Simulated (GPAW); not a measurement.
# Cost against accuracy in the optics of PbI2, part 2 of 2

Settings are changed, step by step, from a base run on PbI2.

GPAW 26.7.0; DFT, LDA, plane-wave PAW (GPAW data sets), scalar-relativistic, RPA, optical limit.

So far, electronic dielectric constant ε∞, mean over x, y and z (by symmetry where fewer were run): step 4 (dielectric function, RPA) 6.03.

### Step 8. Bootstrap kernel with scissors of 1 eV

The bootstrap kernel takes its long-range strength from the dielectric function itself, with no typed parameter.

This step: DFT, LDA, plane-wave PAW (GPAW data sets), scalar-relativistic, linear-response TDDFT with the bootstrap kernel, optical limit (GPAW 26.7.0).

Input file df.py:

```python
from gpaw.response.df import DielectricFunction

df = DielectricFunction('full.gpw', frequencies={'type': 'nonlinear', 'domega0': 0.03, 'omega2': 8},
                        ecut=80,
                        eta=0.1,
                        nbands=72,
                        eshift=1,
                        txt='df.txt')
for direction in ['x']:
    df.get_dielectric_function(xc='Bootstrap', direction=direction, filename=f'df_{direction}.csv')
```

Launch:

```sh
$ OMP_NUM_THREADS=1 python df.py
```

Numbers of over 12 decimals in the logs are rounded to 6 here.

The program printed:

```text
Using integrator: PointIntegrator
NonLinearFrequencyDescriptor(from 0.000 to 49.462 eV, 464 points)
Nonperiodic BCs:  [False False False]
Using integrator: PointIntegrator
NonLinearFrequencyDescriptor(from 0.000 to 49.462 eV, 464 points)
Nonperiodic BCs:  [False False False]

Calculating chi0 body with:
    Ground state adapter containing:
    Number of spins: 1
    Number of kpoints: 864
    Number of irreducible kpoints: 100
    Number of completely occupied states: 14
    Number of partially occupied states: 14

    Linear response parametrization:
    q_c: [0.0, 0.0, 0.0]
[...]
Calculating chi0 optical extensions with:
    Ground state adapter containing:
    Number of spins: 1
    Number of kpoints: 864
    Number of irreducible kpoints: 100
    Number of completely occupied states: 14
    Number of partially occupied states: 14

    Linear response parametrization:
    Number of frequency points: 464
    Planewave cutoff: 80.0
    Number of bands: 72
    Number of planewaves: 197
    Broadening (eta): 0.1
Integrating chi0 head and wings.

Symmetries of q_c:
    Direct symmetries (Uq -> q): 12
    Indirect symmetries (TUq -> q): 0
In total 12 allowed symmetries.

100 groups of equivalent kpoints. 88.425926% reduction.

Integral kind: spectral function wings
```

It took 72 s on 1 thread of Arm Neoverse V2, shared host; peak memory 1.1 GiB.

This step gave:

```
electronic dielectric constant ε∞ along x : 6.365
main peak of Im epsilon, first axis       : 4.361 eV
```

The runs together. Table of Im ε by photon energy; read off at these points:

| photon energy (eV) | base run | bootstrap kernel with scissors of 1 eV |
| --- | --- | --- |
| 0.00 | 0 | 0 |
| 0.50 | 0.0336 | 0.0222 |
| 1.00 | 0.0756 | 0.0479 |
| 1.50 | 0.142 | 0.0822 |
| 2.00 | 0.287 | 0.135 |
| 2.50 | 0.964 | 0.233 |
| 3.00 | 5.13 | 0.479 |
| 3.50 | 12.9 | 1.85 |
| 3.85 | 14.2 | 7.49 |
| 4.00 | 13.7 | 11.7 |
| 4.38 | 11.9 | 20.7 |
| 4.50 | 10.7 | 18.1 |
| 5.00 | 6.42 | 13.2 |
| 5.50 | 3.40 | 7.92 |
| 6.00 | 2.30 | 4.88 |
| 6.50 | 1.53 | 2.73 |
| 7.00 | 1.44 | 1.99 |
| 7.50 | 2.97 | 1.42 |
| 7.67 | 3.32 | 1.34 |
| 8.00 | 2.53 | 1.44 |
| 8.50 | 2.06 | 3.00 |
| 9.00 | 1.94 | 2.39 |
| 9.50 | 1.65 | 1.95 |
| 10.00 | 1.56 | 1.85 |
| 10.50 | 1.48 | 1.59 |
| 11.00 | 1.40 | 1.50 |
| 11.50 | 1.51 | 1.43 |
| 12.00 | 1.69 | 1.36 |
| 12.50 | 1.08 | 1.47 |
| 13.00 | 0.837 | 1.62 |
| 13.50 | 0.624 | 1.00 |
| 14.00 | 0.506 | 0.788 |
| 14.50 | 0.465 | 0.598 |

ε∞ along x goes from 6.62 to 6.37 and the main peak goes from 3.86 to 4.36 eV, at about the same cost with the bands' step included (this step alone took 72 s, against 79 s). Kernel and scissors change together here, so their effects are mixed. The two runs hold different numbers of directions, so their times don't compare closely.

### Step 9. Coarser mesh, 6×6×6

A change of the response mesh tests the sum over the zone.

This step: DFT, LDA, plane-wave PAW (GPAW data sets), scalar-relativistic, bands at fixed density (GPAW 26.7.0).

Input file nscf.py:

```python
from ase.dft.bandgap import bandgap
from gpaw import GPAW, FermiDirac

calc = GPAW('gs.gpw').fixed_density(kpts={'size': (6, 6, 6), 'gamma': True}, nbands=78, convergence={'bands': 72},
                                    occupations=FermiDirac(0.001), txt='nscf.txt')
print('gap (eV)', bandgap(calc, output=None)[0])
print('direct gap (eV)', bandgap(calc, direct=True, output=None)[0])
print('top band over the Fermi level (eV)', min(calc.get_eigenvalues(kpt=k)[71] for k in range(len(calc.get_ibz_k_points()))) - calc.get_fermi_level())
calc.write('full.gpw', mode='all')
```

Launch:

```sh
$ OMP_NUM_THREADS=1 python nscf.py
```

The program printed:

```text
Diagonalizing LCAO Hamiltonian
Converting LCAO to pw mode
convergence criteria:
- Maximum integral of absolute [eigenst]ate change: 4e-08 eV^2 / valence electron
maximum number of iterations: 150

SCF iterations
|iter     |      energy | eigst |  dens |
|iter:   1||             | +3.85 |       |
|iter:   2||             | +2.60 |       |
|iter:   3||             | +1.70 |       |
[...]
|iter:  21||             | -6.94 |       |
|iter:  22||             | -7.27 |       |
|iter:  23||             | -7.53c|       |
SCF steps: 23
  __  _  _
 | _ |_)|_||  |
 |__||  | ||/\| - 26.7.0

Versions:
  Python: 3.12.14
  ASE:    3.29.0
  Numpy:  2.5.5
  Scipy:  1.18.1
  Libxc:  7.0.0

Input parameters:
  mode=PW(ecut=500.0),
  convergence={'bands': 72},
  gpts=array([24, 24, 36]),
  kpts=MonkhorstPack(size=(6, 6, 6), gamma=True),
  maxiter=150,
  nbands=78,
  occupations=Occupations(name='fermi-dirac', width=0.001, fixmagmom=False),
  parallel={},
  xc=XC(name='LDA')

--- standard output ---
gap (eV) 2.018675
direct gap (eV) 2.018675
top band over the Fermi level (eV) 29.295273
```

The job ended after 4.3 min (1 thread; peak memory 0.33 GiB).

Against step 3 (now k-mesh 6×6×6), the gap on the k-mesh stays at 2.02 eV.

### Step 10. Dielectric function on the coarser mesh, 6×6×6

The spectrum is a sum over the zone, so the mesh is the first thing to converge.

This step: DFT, LDA, plane-wave PAW (GPAW data sets), scalar-relativistic, RPA, optical limit (GPAW 26.7.0).

Input file df.py:

```python
from gpaw.response.df import DielectricFunction

df = DielectricFunction('full.gpw', frequencies={'type': 'nonlinear', 'domega0': 0.03, 'omega2': 8},
                        ecut=80,
                        eta=0.1,
                        nbands=72,
                        txt='df.txt')
for direction in ['x']:
    df.get_dielectric_function(xc='RPA', direction=direction, filename=f'df_{direction}.csv')
```

Launch:

```sh
$ OMP_NUM_THREADS=1 python df.py
```

The program printed:

```text
Using integrator: PointIntegrator
NonLinearFrequencyDescriptor(from 0.000 to 49.462 eV, 464 points)
Nonperiodic BCs:  [False False False]
Using integrator: PointIntegrator
NonLinearFrequencyDescriptor(from 0.000 to 49.462 eV, 464 points)
Nonperiodic BCs:  [False False False]

Calculating chi0 body with:
    Ground state adapter containing:
    Number of spins: 1
    Number of kpoints: 216
    Number of irreducible kpoints: 34
    Number of completely occupied states: 14
    Number of partially occupied states: 14

    Linear response parametrization:
    q_c: [0.0, 0.0, 0.0]
[...]
Calculating chi0 optical extensions with:
    Ground state adapter containing:
    Number of spins: 1
    Number of kpoints: 216
    Number of irreducible kpoints: 34
    Number of completely occupied states: 14
    Number of partially occupied states: 14

    Linear response parametrization:
    Number of frequency points: 464
    Planewave cutoff: 80.0
    Number of bands: 72
    Number of planewaves: 197
    Broadening (eta): 0.1
Integrating chi0 head and wings.

Symmetries of q_c:
    Direct symmetries (Uq -> q): 12
    Indirect symmetries (TUq -> q): 0
In total 12 allowed symmetries.

34 groups of equivalent kpoints. 84.259259% reduction.

Integral kind: spectral function wings
```

It took 30 s on 1 thread; peak memory 1.1 GiB.

This step gave:

```
electronic dielectric constant ε∞ along x : 6.668
```

The sum runs over mesh points 0.27 Å⁻¹ apart with no interpolation, so peaks are partly noise of the mesh and static values carry its error.

The Im ε has structure finer than the step of the table below, so its rows give means over 0.5 eV, whole bins alone (the curve runs from 0 to 15.0 eV). Peaks (eV: height): base run 3.85: 14.2, 7.67: 3.32; dielectric function on the coarser mesh, 6×6×6 3.43: 15.7, 3.81: 14.6, 7.73: 3.54.

The runs together. The Im ε by photon energy; means over each step:

| photon energy (eV) | base run | dielectric function on the coarser mesh, 6×6×6 |
| --- | --- | --- |
| 0.5 | 0.0339 | 0.0346 |
| 1.0 | 0.0766 | 0.0784 |
| 1.5 | 0.145 | 0.149 |
| 2.0 | 0.305 | 0.309 |
| 2.5 | 1.19 | 1.38 |
| 3.0 | 5.36 | 5.19 |
| 3.5 | 12.5 | 13.6 |
| 4.0 | 13.9 | 12.8 |
| 4.5 | 10.4 | 10.4 |
| 5.0 | 6.31 | 6.41 |
| 5.5 | 3.49 | 3.72 |
| 6.0 | 2.14 | 2.17 |
| 6.5 | 1.48 | 1.42 |
| 7.0 | 1.56 | 1.45 |
| 7.5 | 2.90 | 2.86 |
| 8.0 | 2.58 | 2.59 |
| 8.5 | 2.07 | 2.14 |
| 9.0 | 1.95 | 2.08 |
| 9.5 | 1.69 | 1.56 |
| 10.0 | 1.59 | 1.56 |
| 10.5 | 1.49 | 1.48 |
| 11.0 | 1.41 | 1.44 |
| 11.5 | 1.51 | 1.47 |
| 12.0 | 1.67 | 1.69 |
| 12.5 | 1.13 | 1.14 |
| 13.0 | 0.795 | 0.821 |
| 13.5 | 0.623 | 0.620 |
| 14.0 | 0.514 | 0.481 |
| 14.5 | 0.473 | 0.475 |

ε∞ along x goes from 6.62 to 6.67, in 35 % of the base run's time with the bands' step included (this step alone took 30 s, against 79 s). The two runs hold different numbers of directions, so their times don't compare closely.

### Step 11. Cost and result

Times include the step that made the bands; memory is that of the last step alone.

Times are for 1 thread of Arm Neoverse V2, shared host. The runs compared:

| no. | run | electronic dielectric constant ε∞ along x | time | memory (GiB) |
| --- | --- | --- | --- | --- |
| 1 | dielectric function, RPA | 6.617 | 13 min | 1.1 |
| 2 | fewer bands | 6.577 | 13 min | 0.96 |
| 3 | scissors of 1 eV | 5.633 | 13 min | 1.1 |
| 4 | long-range kernel, α = 0.1 with scissors of 1 eV | 5.815 | 13 min | 1.1 |
| 5 | bootstrap kernel with scissors of 1 eV | 6.365 | 13 min | 1.1 |
| 6 | dielectric function on the coarser mesh, 6×6×6 (k not converged) | 6.668 | 4.8 min | 1.1 |

### Step 12. Outcome

```json
{
  "electronic dielectric constant ε∞, mean over x, y and z (by symmetry where fewer were run) (RPA)": "6.03",
  "main peak of Im epsilon, first axis": "3.86 eV"
}
```

ε∞ moves most in “scissors of 1 eV, E ∥ x” (-15 %), “long-range kernel, α = 0.1 with scissors of 1 eV, E ∥ x” (-12 %) and “bootstrap kernel with scissors of 1 eV, E ∥ x” (-4 %). It changes by under 1 % in “dielectric function on the coarser mesh, 6×6×6, E ∥ x” and “fewer bands, E ∥ x”. On the mesh the gap is 2.02 eV and the least direct gap 2.02 eV. Across the runs of step 11 the electronic dielectric constant ε∞ along x runs from 5.63 (scissors of 1 eV) to 6.67 (dielectric function on the coarser mesh, 6×6×6 (k not converged)), while the wall time spans a factor of 2.8. In the base spectrum excitons and phonon-assisted transitions are missing; LDA gaps are as a rule too small, which pulls the onset down and ε∞ up, while the missing spin-orbit coupling works the other way with such heavy atoms. Long-range and bootstrap kernels model the attraction of electron and hole only roughly. Spin-orbit coupling is left out although heavy atoms are present. The sum runs over mesh points, so small or evenly spaced maxima can still be ripples of the mesh.

[Machine, clock and banner lines and Python warnings are left out of the logs.]

[Logs are printed without paths, hosts, clocks, repeated set-up lines and the standing remarks that a program may print on its own settings, such as how far it seeks lower states.]

[Hosts, paths, dates, database ids (printed as entryN), source tags and the programs' standing remarks are cut or masked in the printed files.]
